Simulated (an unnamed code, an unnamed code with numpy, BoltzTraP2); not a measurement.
## NaCoO2: Seebeck coefficient, 300 K against p-type doping, fitted and tested on a withheld row

System: NaCoO2, 1 Na, 1 Co and 2 O in the cell, space group R-3m. Cell as run: a = 5.286, b = 5.286, c = 5.286 Å, angles 31.4, 31.4, 31.4°, 4 atoms. From the study “Band extrema and thermoelectric coefficients of NaCoO2”.

Method: DFT LDA, scalar-relativistic, plane waves, PAW (unnamed code). Settings shared by all rows: cutoff 420 eV. This run has no spin polarisation, although Co can carry a moment. Semilocal functionals usually give gaps that are too small, and light masses that are too light along with them. The run has no spin, although the cell holds d or f elements that can carry moments.

Boltzmann transport in rigid bands with a constant relaxation time, without phonon drag. Mean of the diagonal.

Computed values, one withheld:

```csv
p-type doping (cm⁻³),"Seebeck coefficient, 300 K (μV/K)"
1.000e17,993.9
1.000e18,?
3.000e18,700.8
1.000e19,597.1
3.000e19,502.4
1.000e20,398.7
3.000e20,304.2
1.000e21,201.2
```

Q: Choose a law, fit it, and give the withheld Seebeck coefficient, 300 K (p-type doping = 1.000e18 cm⁻³).

**Law.** For a non-degenerate semiconductor the Seebeck coefficient moves by (k/e) ln 10 = 198 μV/K for each decade of carriers, a straight line in log10 n. Only rows with |S| over 200 μV/K (a picked bound, near the onset of degeneracy) and past any maximum of |S| are used. In symbols, S = c0 + c1 log10 n, with Seebeck coefficient, 300 K in μV/K.

**Fit.** Least squares on 7 rows: the means are 19.3473 for log10 n and 528.329 for the value; the sums about the means are Sxx = 10.8383 and Sxy = -2148.64. So c1 = Sxy/Sxx = -198.244 and c0 = 528.329 − c1 × 19.3473 = 4363.82.

```csv
p-type doping (cm⁻³),log10 n,computed,fit,computed − fit
1.000e17,17,993.9,993.67,0.23
3.000e18,18.477,700.8,700.87,-0.07
1.000e19,19,597.1,597.18,-0.08
3.000e19,19.477,502.4,502.62,-0.22
1.000e20,20,398.7,398.94,-0.24
3.000e20,20.477,304.2,304.38,-0.18
1.000e21,21,201.2,200.70,0.50
```

The slope is -198 μV/K a decade, 100 % of the non-degenerate 198.

**Prediction.** At p-type doping = 1.000e18 cm⁻³, log10 n = 18, so the law predicts 795.43 μV/K. The computed value is 795.5 μV/K, within one unit of its last digit of the prediction. The row lies between fitted rows, so this is an interpolation. The miss is of the size of the rounding of the printed values.

Measured cost of this study's runs, whether or not they are used above (unnamed code, LDA, NaCoO2, 4 atoms, cutoff 420 eV), all on 2 threads of AMD EPYC 9R45 (Zen 5), shared host:

| run | k-mesh | dense mesh | runs | wall time |
| --- | --- | --- | --- | --- |
| SCF | 9×9×9 | – | 1 | 0.7 s |
| cell relaxation | 9×9×9 | – | 1 | 2.8 s |
| cell relaxation | 12×12×12 | – | 2 | 5.1 to 5.7 s each |
| SCF, dense-mesh levels and bands, from a saved state | 12×12×12 | 18×18×18 | 1 | 4 s |
| SCF and states at listed k-points, from a saved state | 12×12×12 | – | 3 | 1.4 to 1.9 s each |

[Launcher and loader lines and one remark on files are left out of these logs.]

[Logs are printed without paths, hosts, clocks, repeated set-up lines and the standing remarks that a program may print on its own settings, such as how far it seeks lower states.]

[Hosts, paths, dates, database ids (printed as entryN), source tags and the programs' standing remarks are cut or masked in the printed files.]
